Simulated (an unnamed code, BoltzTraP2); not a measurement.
# AcBr3: band edges, effective masses and transport, part 2 of 3

Wanted: the gap, valleys, effective masses and constant-relaxation-time transport of AcBr3.

unnamed code; DFT PBEsol, scalar-relativistic, plane waves, PAW.

So far, gap on the ground-state mesh (eV): step 2 (a first look on a coarse mesh) 3.86.

The database entry behind the starting cell is an old determination (1948), so it need not match the best structure at ambient conditions.

**3. Run at the given cell**

The cell keeps its given size, so that the results do not carry the functional's error in volume. The ions relax in it.

File input.yaml:

```yaml
crystal:
  lattice:
    - [8.07, 0.0, 0.0]
    - [-4.035, 6.988825, 0.0]
    - [0.0, 0.0, 4.69]
  atoms:
    - { symbol: Ac, position: [0.333333, 0.666667, 0.25] }
    - { symbol: Ac, position: [0.666667, 0.333333, 0.75] }
    - { symbol: Br, position: [0.375, 0.292, 0.25] }
    - { symbol: Br, position: [0.083, 0.375, 0.75] }
    - { symbol: Br, position: [0.708, 0.083, 0.25] }
    - { symbol: Br, position: [0.625, 0.708, 0.75] }
    - { symbol: Br, position: [0.917, 0.625, 0.25] }
    - { symbol: Br, position: [0.292, 0.917, 0.75] }
kpoints:
  mp_grid: { grid: [3, 3, 6] }
hamiltonian:
  xc: pbesol
scf:
  occupations: { method: gaussian, width: 0.02 }
output:
  forces: true
  stress: true
  eigenvalues: true
  populations: true
  write_density: true
  write_potential: true
  elf: true
  volumetric_format: npy
relax:
  adjacent_minimum: "off"
  f_tol: 0.001
  max_steps: 60
```

On the command line:

```
dft run input.yaml --threads 4 --pin off --max-ram 9216MiB --backend cpu --events-out ev --progress --plain --runs-dir out
```

Numbers of over 12 decimals in the logs are rounded to 6 here.

The log of the run:

```text
[...]
Warning: output.stress: scf.convergence.dr2_threshold = 1e-9 eV (the default of a walk held to its f_tol) is looser than the 8e-10 eV advised for a printed stress (1e-10 eV for each atom of the cell: 8). What an SCF threshold leaves in a stress goes as its square root, and in the free energy as the threshold itself, and one threshold admits the most on a small cell: [figures from the program's tests cut] Every solve  [...]
Ac: projections on atomic orbitals take those of the free atom [Xe 4f14] 5d10 5f0 6s2 6p6 6d1 7s2, of charge +0.00 (hamiltonian.pseudopotentials.projection_atoms); the dataset's partial waves leave at most 8.6e-6 of an orbital's norm unspanned inside its sphere
[...]
Crystal: 8 atoms, lattice volume = 264.515 Å³
Basis set: ecut = 590 eV, 8635 PW (Γ), exchange–correlation on 144×144×90 points (8 copies of the dense FFT grid, shifted against one another)
Bands: 51, of which v1, the nominal top of the filled ones, is band 42 counted from 1 (41 counted from 0)
Symmetry: 12 space group operations
[...]
k-points: 12 of 54
[...]
SCF iter   1: F=—  HF=-48160.373046 eV  |F-HF|=—  |Δ(HF+E_count)|=         —  Δρ=6.12e-2  dr2=3.38e1  ethr=3.10e-3  ⟨swp⟩=19.3  Hψ=4519  notcnv=0
[...]
SCF iter   9: F=-48152.345498 eV  HF=-48152.345498 eV  |F-HF|=2.18e-8  |Δ(HF+E_count)|=   1.20e-6  Δρ=2.97e-6  dr2=5.22e-8  ethr=1.19e-10  ⟨swp⟩=30.2  Hψ=7697  notcnv=0
SCF 1 converged in 9 iterations: F = -48152.345498 eV  dr2 = 5.22e-8
[...]
relax step   1: F+E_penalty+E_count = -48152.34549827 eV  Δ(F+E_penalty+E_count) = +0.000e0 eV  max|allowed force component| = 3.205e-1 eV/Å  Δτ_max = 0.0000 Å  (9 SCF iters, dr2 threshold 1.00e-7 eV, accepted)
[...]
iter 1 solved again at ethr=3.83e-5 eV; its pass at ethr=3.10e-3 eV (dr2=3.21e-2 eV) is discarded
[...]
SCF iter   5: F=-48152.428616 eV  HF=-48152.428612 eV  |F-HF|=3.44e-6  |Δ(HF+E_count)|=   2.09e-5  Δρ=1.70e-5  dr2=1.49e-6  ethr=7.64e-9  ⟨swp⟩=25.7  Hψ=7365  notcnv=0
SCF 2 converged in 5 iterations: F = -48152.428616 eV  dr2 = 1.49e-6
relax step   2: F+E_penalty+E_count = -48152.42861594 eV  Δ(F+E_penalty+E_count) = -8.312e-2 eV  max|allowed force component| = 4.518e-2 eV/Å  Δτ_max = 0.0971 Å  (5 SCF iters, dr2 threshold 6.42e-6 eV, accepted)
SCF iter   1: F=—  HF=-48152.430336 eV  |F-HF|=—  |Δ(HF+E_count)|=         —  Δρ=3.13e-4  dr2=3.89e-4  ethr=4.75e-6  ⟨swp⟩=4.1  Hψ=1491  notcnv=0  defer=29
[...]
SCF iter   5: F=-48152.430092 eV  HF=-48152.430092 eV  |F-HF|=2.09e-8  |Δ(HF+E_count)|=   7.71e-8  Δρ=1.73e-6  dr2=2.31e-8  ethr=1.52e-10  ⟨swp⟩=20.0  Hψ=5350  notcnv=0
SCF 3 converged in 5 iterations: F = -48152.430092 eV  dr2 = 2.31e-8
relax step   3: F+E_penalty+E_count = -48152.43009163 eV  Δ(F+E_penalty+E_count) = -1.476e-3 eV  max|allowed force component| = 1.151e-3 eV/Å  Δτ_max = 0.0111 Å  (5 SCF iters, dr2 threshold 1.28e-7 eV, accepted)
[...]
relax step   4: F+E_penalty+E_count = -48152.43009163 eV  Δ(F+E_penalty+E_count) = -6.985e-9 eV  max|allowed force component| = 1.149e-3 eV/Å  Δτ_max = 0.0000 Å  (3 SCF iters, accepted)
SCF iter   1: F=—  HF=-48152.430095 eV  |F-HF|=—  |Δ(HF+E_count)|=         —  Δρ=7.82e-6  dr2=1.45e-7  ethr=3.00e-9  ⟨swp⟩=2.8  Hψ=1234  notcnv=0
[...]
SCF iter   3: F=-48152.430093 eV  HF=-48152.430093 eV  |F-HF|=1.09e-10  |Δ(HF+E_count)|=   4.10e-9  Δρ=4.45e-7  dr2=5.32e-10  ethr=1.19e-12  ⟨swp⟩=11.9  Hψ=4819  notcnv=0
SCF 5 converged in 3 iterations: F = -48152.430093 eV  dr2 = 5.32e-10
relax step   5: F+E_penalty+E_count = -48152.43009265 eV  Δ(F+E_penalty+E_count) = -1.017e-6 eV  max|allowed force component| = 4.133e-5 eV/Å  Δτ_max = 0.0003 Å  (3 SCF iters, accepted)
SCF converged after 3 iterations
Free energy (F): -48152.430093 eV
[...]
Internal energy: -48152.430093 eV  (E = F + TS)
E sigma→0 (E₀):  -48152.430093 eV
Fermi energy:    7.009444 eV
[...]
--- Forces (eV/Å), atoms counted from 1 ---
  atom   1  Ac    -0.00000000     0.00000000     0.00000000
  atom   2  Ac     0.00000000    -0.00000000     0.00000000
  atom   3  Br     0.00002794    -0.00003160     0.00000000
  atom   4  Br     0.00004133     0.00000840     0.00000000
  atom   5  Br     0.00001339     0.00004000     0.00000000
  atom   6  Br    -0.00002794     0.00003160     0.00000000
  atom   7  Br    -0.00004133    -0.00000840     0.00000000
  atom   8  Br    -0.00001339    -0.00004000     0.00000000
  max |Σ_I F_I| component: 3.46e-18 eV/Å
--- Stress (GPa, compression-positive) ---
       -0.330178       0.000000       0.000000
       -0.000000      -0.330178       0.000000
        0.000000       0.000000      -0.585004
  P = ⅓ Tr σ = -0.4151 GPa (-4.151 kbar)
--- Band table (eV; the first three rows and the last of 12) ---
  k-point 0: bands = [... 38 lower, 4.4781, 4.9399, 4.9989, 4.9989, 9.0199, 9.6353, 9.6353, 9.7746, ... 5 higher]
  k-point 1: bands = [... 38 lower, 4.4384, 4.4879, 4.8380, 4.8380, 9.2208, 9.5997, 9.5997, 10.2247, ... 5 higher]
  k-point 2: bands = [... 38 lower, 4.3309, 4.3309, 4.6279, 4.6279, 9.6932, 9.8291, 9.8291, 10.3780, ... 5 higher]
  k-point 11: bands = [... 38 lower, 4.5777, 4.5777, 4.6954, 4.6954, 10.3637, 10.3637, 10.4210, 10.4210, ... 5 higher]
--- Relaxed structure (5 steps of the walk, 5 accepted, 0 SCFs on fresh bases) ---
  F+E_penalty+E_count = -48152.43009265 eV   max|allowed force component| = 4.133e-5 eV/Å
  atoms:
    - { symbol: Ac, position: [0.333333, 0.666667, 0.25] }
    - { symbol: Ac, position: [0.666667, 0.333333, 0.75] }
    - { symbol: Br, position: [0.386838, 0.301080, 0.25] }
    - { symbol: Br, position: [0.085758, 0.386838, 0.75] }
    - { symbol: Br, position: [0.698920, 0.085758, 0.25] }
    - { symbol: Br, position: [0.613162, 0.698920, 0.75] }
    - { symbol: Br, position: [0.914242, 0.613162, 0.25] }
    - { symbol: Br, position: [0.301080, 0.914242, 0.75] }
--- Löwdin populations: 8 sites ---
  site symbol       q [e]
     0     Ac     20.8879
     1     Ac     20.8879
     2     Br      7.0124
     3     Br      7.0124
     4     Br      7.0124
     5     Br      7.0124
     6     Br      7.0124
     7     Br      7.0124
  spilling = 0.001783 (of n_electrons = 84.000000)
```

Run time: 24 s. Hardware: 4 threads of Arm Neoverse V2, shared host; peak memory 1.4 GiB; 91 s of CPU time.

The steps of the relaxation:

```csv
step,energy less that of the first step (eV),largest force component (eV/Å)
1,0.0000,0.3205
2,-0.0831,0.0452
3,-0.0846,0.0012
4,-0.0846,0.0011
5,-0.0846,0.0000
```

Forces are held to the 12 operations that the run works with; a distortion that breaks them can't arise in this run.

The atoms that moved most (Å):

```csv
atom,dx,dy,dz,length
Br7,0.026,-0.083,0.000,0.087
Br5,-0.084,0.019,0.000,0.087
Br3,0.059,0.063,0.000,0.087
Br4,-0.026,0.083,0.000,0.087
Br8,0.084,-0.019,0.000,0.087
Br6,-0.059,-0.063,0.000,0.087
```

This step gave:

```
free energy                         : -48152.4301 eV
pressure                            : -0.4151 GPa
energy per atom                     : -6019.0538 eV
gap on the ground-state mesh        : 4.021 eV
direct gap on the ground-state mesh : 4.021 eV
```

Valence density in the ab plane at fractional z = 0.250, with atoms of Ac and Br within 0.2 Å of it. It is the smooth field of the valence electrons, not physical close to the nuclei.

Values in e/Å³, 12 rows by 16 columns, each cell a mean:
```
 0  0  0  0  0  0  0  0  0  1  1  0  0  0  0  0
 0  0  0  0  0  0  0  0  0  0  0  0  0  0  0  0
 0  0  0  0  0  2  2  1  0  0  0  0  0  0  0  0
 1  0  0  1  4 14  8  1  0  0  0  0  0  0  1  1
 1  0  0  1  7  8  3  0  0  0  0  0  0  1  0  1
 0  0  0  1  1  1  0  0  0  0  0  0  1  1  1  1
 0  0  0  0  0  0  0  1  0  0  0  0  0  0  0  0
 0  0  0  0  0  1  1  1  1  0  0  0  0  0  0  0
 0  0  0  0  1  1  1  1  0  0  0  0  0  0  0  0
 0  0  0  0  1  1  1  0  0  0  0  1  1  1  0  0
 0  0  0  0  0  0  0  0  0  1  1  1  1  1  0  0
 0  0  0  0  0  0  0  0  0  1  1  1  1  0  0  0
```
Columns run along a (8.1 Å), rows up along b (8.1 Å). Atoms in or near the plane, at fractional coordinates: Ac at (0.33, 0.67), Br at (0.39, 0.30), Br at (0.70, 0.09), Br at (0.91, 0.61).

Electrostatic potential energy in the ab plane at fractional z = 0.250, with atoms of Ac and Br within 0.2 Å of it. With pseudopotentials it is smooth inside the atoms' cores, unlike the true potential.

Values in eV, 12 rows by 16 columns, each cell a mean:
```
 12  12  12  11  11  10   9   8   7   1  -5   4  10  12  12  12
 12  11  11  10   7   4   0   0   4   7   9  11  12  12  12  12
  6   9   9   5  -7 -33 -45 -23  -2   6  10  11  12  11   9   6
-21   5   5 -11 -52 -19 -56 -32   0   8  10  11  11   3 -27 -45
-16   5   0 -31 -61 -40 -42  -5   6  10  11  11   5 -36 -70 -65
  7   7   0 -14 -27 -15   0   7   9  11  11   9   0 -34 -42 -15
 10   8   5   3   4   5   2  -2   5   9  10   9   7   5   7  10
 11  10   9   9   6 -22 -55 -51  -7   8  10  10  10  10  11  11
 11  11  11   9 -12 -62 -69 -36   3   9  10   9   8   9  10  11
 12  12  11   8  -7 -28 -16   5  10   9   3 -17 -22  -1   9  12
 12  12  12  11   9   9  10  11  10  -1 -45 -69 -54  -4  10  12
 12  12  12  12  11  11  11  10   8 -17 -59 -54 -15   9  12  12
```
Columns run along a (8.1 Å; values clipped at the 3rd and 97th percentile), rows up along b (8.1 Å). Atoms in or near the plane, at fractional coordinates: Ac at (0.33, 0.67), Br at (0.39, 0.30), Br at (0.70, 0.09), Br at (0.91, 0.61).

ELF in the ab plane at fractional z = 0.250, with atoms of Ac and Br within 0.2 Å of it. It is the smooth field of the valence electrons, not physical close to the nuclei.

Ten even steps from '_' (0.00) to '@' (0.90), each cell a mean:
```
____________________..++%%@@@@@@@@%%**--______
____________________..--**%%%%%%##++::________
--::..____________....::--==++==--..______..::
**++--..______::==++++--........________..==**
%%%%**::__..==########**::____________::**%%%%
@@@@##--..==##**==++####--__________::**@@@@@@
@@@@##::::##**::__::##**::________..++@@@@%%%%
%%@@**::++##--____==##++..________==%%@@**::::
@@@@==::##**::__--##**::________..**@@##..__::
@@##::--####****##**::__________--##@@++__..##
%%--..::**######++::::----::____==%%@@##**%%@@
==..__..==++==--::==**####==....--##@@@@@@@@##
..______......--**@@@@@@%%**::..--**%%%%##**==
__________..==%%@@@@%%@@@@##::__..--====--..__
__________==%%@@**::--%%@@**::____....________
________::##@@##..__--%%%%++..__....::::..____
______..++%%@@++__..**@@**::..::==******==::__
______::##@@@@##++##@@##--..--##%%@@@@%%##==..
______==##@@@@@@@@@@##--..--##@@%%%%@@@@%%++..
____..==##%%@@@@%%**::__::##@@**::::%%@@%%++..
____..--**####**==..__..**@@%%..__::@@@@%%==__
______..::--::..______--%%@@**__..**@@@@**::__
____________________..++%%@@##++##@@@@##--____
```
Columns run along a (8.1 Å), rows up along b (8.1 Å). Atoms in or near the plane, at fractional coordinates: Ac at (0.33, 0.67), Br at (0.39, 0.30), Br at (0.70, 0.09), Br at (0.91, 0.61).

**4. Band mesh and path**

Transport needs the bands over the whole zone. They are solved at fixed density on 6×6×8 points, with empty bands.

File input.yaml:

```yaml
crystal:
  lattice:
    - [8.0699999951, 0.0, 0.0]
    - [-4.0349999975, 6.9888250043, 0.0]
    - [0.0, 0.0, 4.69]
  atoms:
    - { symbol: Ac, position: [0.3333333333, 0.6666666667, 0.25] }
    - { symbol: Ac, position: [0.6666666667, 0.3333333333, 0.75] }
    - { symbol: Br, position: [0.386837846, 0.3010796693, 0.25] }
    - { symbol: Br, position: [0.0857581767, 0.386837846, 0.75] }
    - { symbol: Br, position: [0.6989203307, 0.0857581767, 0.25] }
    - { symbol: Br, position: [0.613162154, 0.6989203307, 0.75] }
    - { symbol: Br, position: [0.9142418233, 0.613162154, 0.25] }
    - { symbol: Br, position: [0.3010796693, 0.9142418233, 0.75] }
kpoints:
  mp_grid: { grid: [3, 3, 6] }
  band_path:
    path:
      - [[0.0, 0.0, 0.0], [0.5, 0.0, 0.0], [0.33333333, 0.33333333, 0.0], [0.0, 0.0, 0.0], [0.0, 0.0, 0.5], [0.5, 0.0, 0.5], [0.33333333, 0.33333333, 0.5], [0.0, 0.0, 0.5]]
      - [[0.5, 0.0, 0.5], [0.5, 0.0, 0.0]]
      - [[0.33333333, 0.33333333, 0.5], [0.33333333, 0.33333333, 0.0]]
    npoints: 8
hamiltonian:
  xc: pbesol
scf:
  occupations: { method: gaussian, width: 0.01 }
  n_extra_bands: 14
output:
  eigenvalues: true
  boltztrap: { nscf_kmesh: [6, 6, 8] }
checkpoint:
  read: start.run
  write: ck
  compress: false
  write_wavefunctions: false
  write_every: 100000
```

The log of the run:

```text
Warning: checkpoint.read: basis.xc_grid differs: saved 2, current 1 (points along each axis for each point of the dense box; where the key is left out runs that use forces, runs that use the stress, dielectric runs by a finite field, finite-displacement phonons, runs of phonons.displacement_patterns under a GGA or a meta-GGA, phonons by method: dfpt, dielectric runs by the response, runs on support functions, runs on [...]
[...]
Crystal: 8 atoms, lattice volume = 264.515 Å³
Basis set: ecut = 590 eV, 8635 PW (Γ)
Bands: 56, of which v1, the nominal top of the filled ones, is band 42 counted from 1 (41 counted from 0)
Symmetry: 12 space group operations
[...]
k-points: 12 of 54
[...]
SCF iter   1: F=—  HF=-48152.430240 eV  |F-HF|=—  |Δ(HF+E_count)|=         —  Δρ=1.38e-6  dr2=3.11e-9  ethr=2.90e-7  ⟨swp⟩=8.4  Hψ=6828  notcnv=0  defer=9
eigensolver tolerance schedule: the retry pair's looser diagonalisation over-reported the residual by 78334.39 of it (diagonalisation noise at an unbounded share of the residual, at the tolerance the schedule requests for it); recorded, not acted on — ethr = c·dr2/N_el stays at c = 1.0e-1
[...]
SCF iter   2: F=—  HF=-48152.430090 eV  |F-HF|=—  |Δ(HF+E_count)|=   1.50e-4  Δρ=7.66e-7  dr2=1.34e-9  ethr=3.71e-12  ⟨swp⟩=16.8  Hψ=4420  notcnv=0
SCF iter   3: F=-48152.430090 eV  HF=-48152.430090 eV  |F-HF|=2.69e-10  |Δ(HF+E_count)|=  2.33e-10  Δρ=5.14e-7  dr2=5.57e-10  ethr=1.60e-12  ⟨swp⟩=1.0  Hψ=1401  notcnv=0
SCF 1 converged in 3 iterations: F = -48152.430090 eV  dr2 = 5.57e-10
[...]
NSCF: frozen V_eff on 75 k-points
[...]
SCF converged after 3 iterations
Free energy (F): -48152.430090 eV
[...]
Internal energy: -48152.430090 eV  (E = F + TS)
E sigma→0 (E₀):  -48152.430090 eV
Fermi energy:    7.009419 eV
[...]
--- Band table (eV; the first three rows and the last of 12) ---
  k-point 0: bands = [... 38 lower, 4.4781, 4.9399, 4.9989, 4.9989, 9.0199, 9.6353, 9.6353, 9.7746, ... 10 higher]
  k-point 1: bands = [... 38 lower, 4.4384, 4.4879, 4.8380, 4.8380, 9.2208, 9.5998, 9.5998, 10.2247, ... 10 higher]
  k-point 2: bands = [... 38 lower, 4.3309, 4.3309, 4.6279, 4.6279, 9.6932, 9.8291, 9.8291, 10.3780, ... 10 higher]
  k-point 11: bands = [... 38 lower, 4.5777, 4.5777, 4.6954, 4.6954, 10.3637, 10.3637, 10.4210, 10.4210, ... 10 higher]
```

The job ended after 30 s (4 threads; peak memory 1.7 GiB).

Electronic bands along the path, in eV, zero at the Fermi level of the run; v1 is the highest filled band, c1 the lowest empty one:

```csv
point,v4,v3,v2,v1,c1,c2,c3,c4
Γ,-2.53,-2.07,-2.01,-2.01,2.01,2.63,2.63,2.77
halfway,-2.40,-2.33,-2.23,-2.03,2.24,2.50,2.73,2.96
M,-2.60,-2.57,-2.33,-2.01,2.34,2.55,2.70,2.95
halfway,-2.60,-2.47,-2.27,-2.07,2.42,2.56,2.77,2.79
K,-2.72,-2.34,-2.19,-2.19,2.57,2.57,2.64,2.70
halfway,-2.53,-2.29,-2.25,-2.06,2.29,2.55,2.64,3.04
Γ,-2.53,-2.07,-2.01,-2.01,2.01,2.63,2.63,2.77
halfway,-2.77,-2.63,-2.31,-2.31,2.42,2.65,2.65,3.39
A,-2.48,-2.48,-2.48,-2.48,3.41,3.41,3.44,3.44
halfway,-2.51,-2.51,-2.40,-2.40,3.28,3.28,3.47,3.47
L,-2.46,-2.46,-2.29,-2.29,3.13,3.13,3.55,3.55
halfway,-2.45,-2.45,-2.30,-2.30,3.21,3.21,3.50,3.50
H,-2.43,-2.43,-2.31,-2.31,3.35,3.35,3.41,3.41
halfway,-2.49,-2.49,-2.39,-2.39,3.30,3.30,3.44,3.44
A,-2.48,-2.48,-2.48,-2.48,3.41,3.41,3.44,3.44
jump to L,-2.46,-2.46,-2.29,-2.29,3.13,3.13,3.55,3.55
halfway,-2.47,-2.33,-2.31,-2.16,2.68,2.78,2.96,3.29
M,-2.60,-2.57,-2.33,-2.01,2.34,2.55,2.70,2.95
jump to H,-2.43,-2.43,-2.31,-2.31,3.35,3.35,3.41,3.41
halfway,-2.52,-2.35,-2.23,-2.23,2.79,2.79,2.95,3.35
K,-2.72,-2.34,-2.19,-2.19,2.57,2.57,2.64,2.70
```

On this path the gap is direct, 4.02 eV, with the valence top at Γ and the conduction bottom at Γ.

**5. Effective masses**

Central differences along 13 directions give the curvature at each extremum. Two step lengths are used, which the caption names.

input.yaml, the sections that differ from step 4:

```yaml
kpoints:
  mp_grid: { grid: [3, 3, 6] }
output:
  eigenvalues: true
  eigenstates:
    kpoints:
      - [0.0, 0.0, 0.0]
      - [0.010275043, -0.005137522, 0.0]
      - [0.0, 0.008898448, 0.0]
      - [0.0, 0.0, 0.005971493]
      - [0.007265553, 0.002659377, 0.0]
      - [0.007265553, -0.00992493, 0.0]
      - [0.007265553, -0.003632776, 0.004222484]
      - [0.007265553, -0.003632776, -0.004222484]
      [... 151 more points cut here ...]
# crystal, hamiltonian, scf, checkpoint: as in step 4
```

The log of the run:

```text
[...]
Crystal: 8 atoms, lattice volume = 264.515 Å³
Basis set: ecut = 590 eV, 8635 PW (Γ)
Bands: 56, of which v1, the nominal top of the filled ones, is band 42 counted from 1 (41 counted from 0)
Symmetry: 12 space group operations
[...]
k-points: 12 of 54
[...]
SCF iter   3: F=-48152.430090 eV  HF=-48152.430090 eV  |F-HF|=2.69e-10  |Δ(HF+E_count)|=  2.33e-10  Δρ=5.14e-7  dr2=5.57e-10  ethr=1.60e-12  ⟨swp⟩=1.0  Hψ=1401  notcnv=0
SCF 1 converged in 3 iterations: F = -48152.430090 eV  dr2 = 5.57e-10
[...]
SCF converged after 3 iterations
Free energy (F): -48152.430090 eV
[...]
Internal energy: -48152.430090 eV  (E = F + TS)
E sigma→0 (E₀):  -48152.430090 eV
Fermi energy:    7.009419 eV
[...]
--- Band table (eV; the first three rows and the last of 12) ---
  k-point 0: bands = [... 38 lower, 4.4781, 4.9399, 4.9989, 4.9989, 9.0199, 9.6353, 9.6353, 9.7746, ... 10 higher]
  k-point 1: bands = [... 38 lower, 4.4384, 4.4879, 4.8380, 4.8380, 9.2208, 9.5998, 9.5998, 10.2247, ... 10 higher]
  k-point 2: bands = [... 38 lower, 4.3309, 4.3309, 4.6279, 4.6279, 9.6932, 9.8291, 9.8291, 10.3780, ... 10 higher]
  k-point 11: bands = [... 38 lower, 4.5777, 4.5777, 4.6954, 4.6954, 10.3637, 10.3637, 10.4210, 10.4210, ... 10 higher]
```

Wall time 56 s (4 threads); peak memory 2.7 GiB; 3.7 min of CPU time.

Numbers from this step:

```
gap                             : 4.021 eV
least direct gap at the extrema : 4.021 eV
```

Principal masses from central differences at 0.008 and 0.03 1/Å; none where several bands meet, where no mass tensor could be fitted or where the gap at the point is too small for a parabola. Band extrema:

```csv
band,point,k1,k2,k3,valleys in the zone,degeneracy,E - E_VBM (eV),direct gap there (eV),m1 (m_e),m2 (m_e),m3 (m_e),DOS mass of one valley (m_e),conductivity mass (m_e),non-parabolicity (1/eV)
conduction,Γ,0,0,0,1,1,4.021,4.021,0.741,0.741,0.842,0.773,0.772,-
valence,Γ,0,0,0,1,2,0,4.021,-,-,-,-,-,-
valence,M,0,-0.5,0,3,1,-0.0032,4.355,1.11,1.25,3.24,1.65,1.49,-
```

Cartesian directions of the cell. Directional masses, by row:

```csv
band,point,branch from the edge,offset from the edge (eV),m along 100 (m_e),m along 010 (m_e),m along 001 (m_e),m along 110 (m_e),m along 101 (m_e),m along 011 (m_e),m along 111 (m_e)
conduction,Γ,1,0,0.741,0.741,0.842,0.741,0.788,0.788,0.772
valence,Γ,1,0,5.67,5.7,1.06,5.67,1.78,1.78,2.31
valence,Γ,2,0,0.404,0.404,1.06,0.404,0.588,0.588,0.511
valence,Γ,3,0.059,1.11,1.11,0.343,1.11,0.522,0.522,0.582
valence,M,1,0,1.13,3.11,1.25,1.44,1.18,1.78,1.37
```

The band alignment (eV, zero at the valence-band maximum):

```csv
,energy (eV)
conduction Γ,4.02
valence Γ,0.00
valence Γ,0.00
valence Γ,-0.06
valence M,0.00
```

The refined gap is 4.021 eV, within a few meV of the value on the ground-state mesh. Spin–orbit coupling is left out, and with these heavy atoms it can move the edges and change the masses.

[end of part 2 of 3]

[Launcher and loader lines and one remark on files are left out of these logs.]

[Logs are printed without paths, hosts, clocks, repeated set-up lines and the standing remarks that a program may print on its own settings, such as how far it seeks lower states.]

[Hosts, paths, dates, database ids (printed as entryN), source tags and the programs' standing remarks are cut or masked in the printed files.]
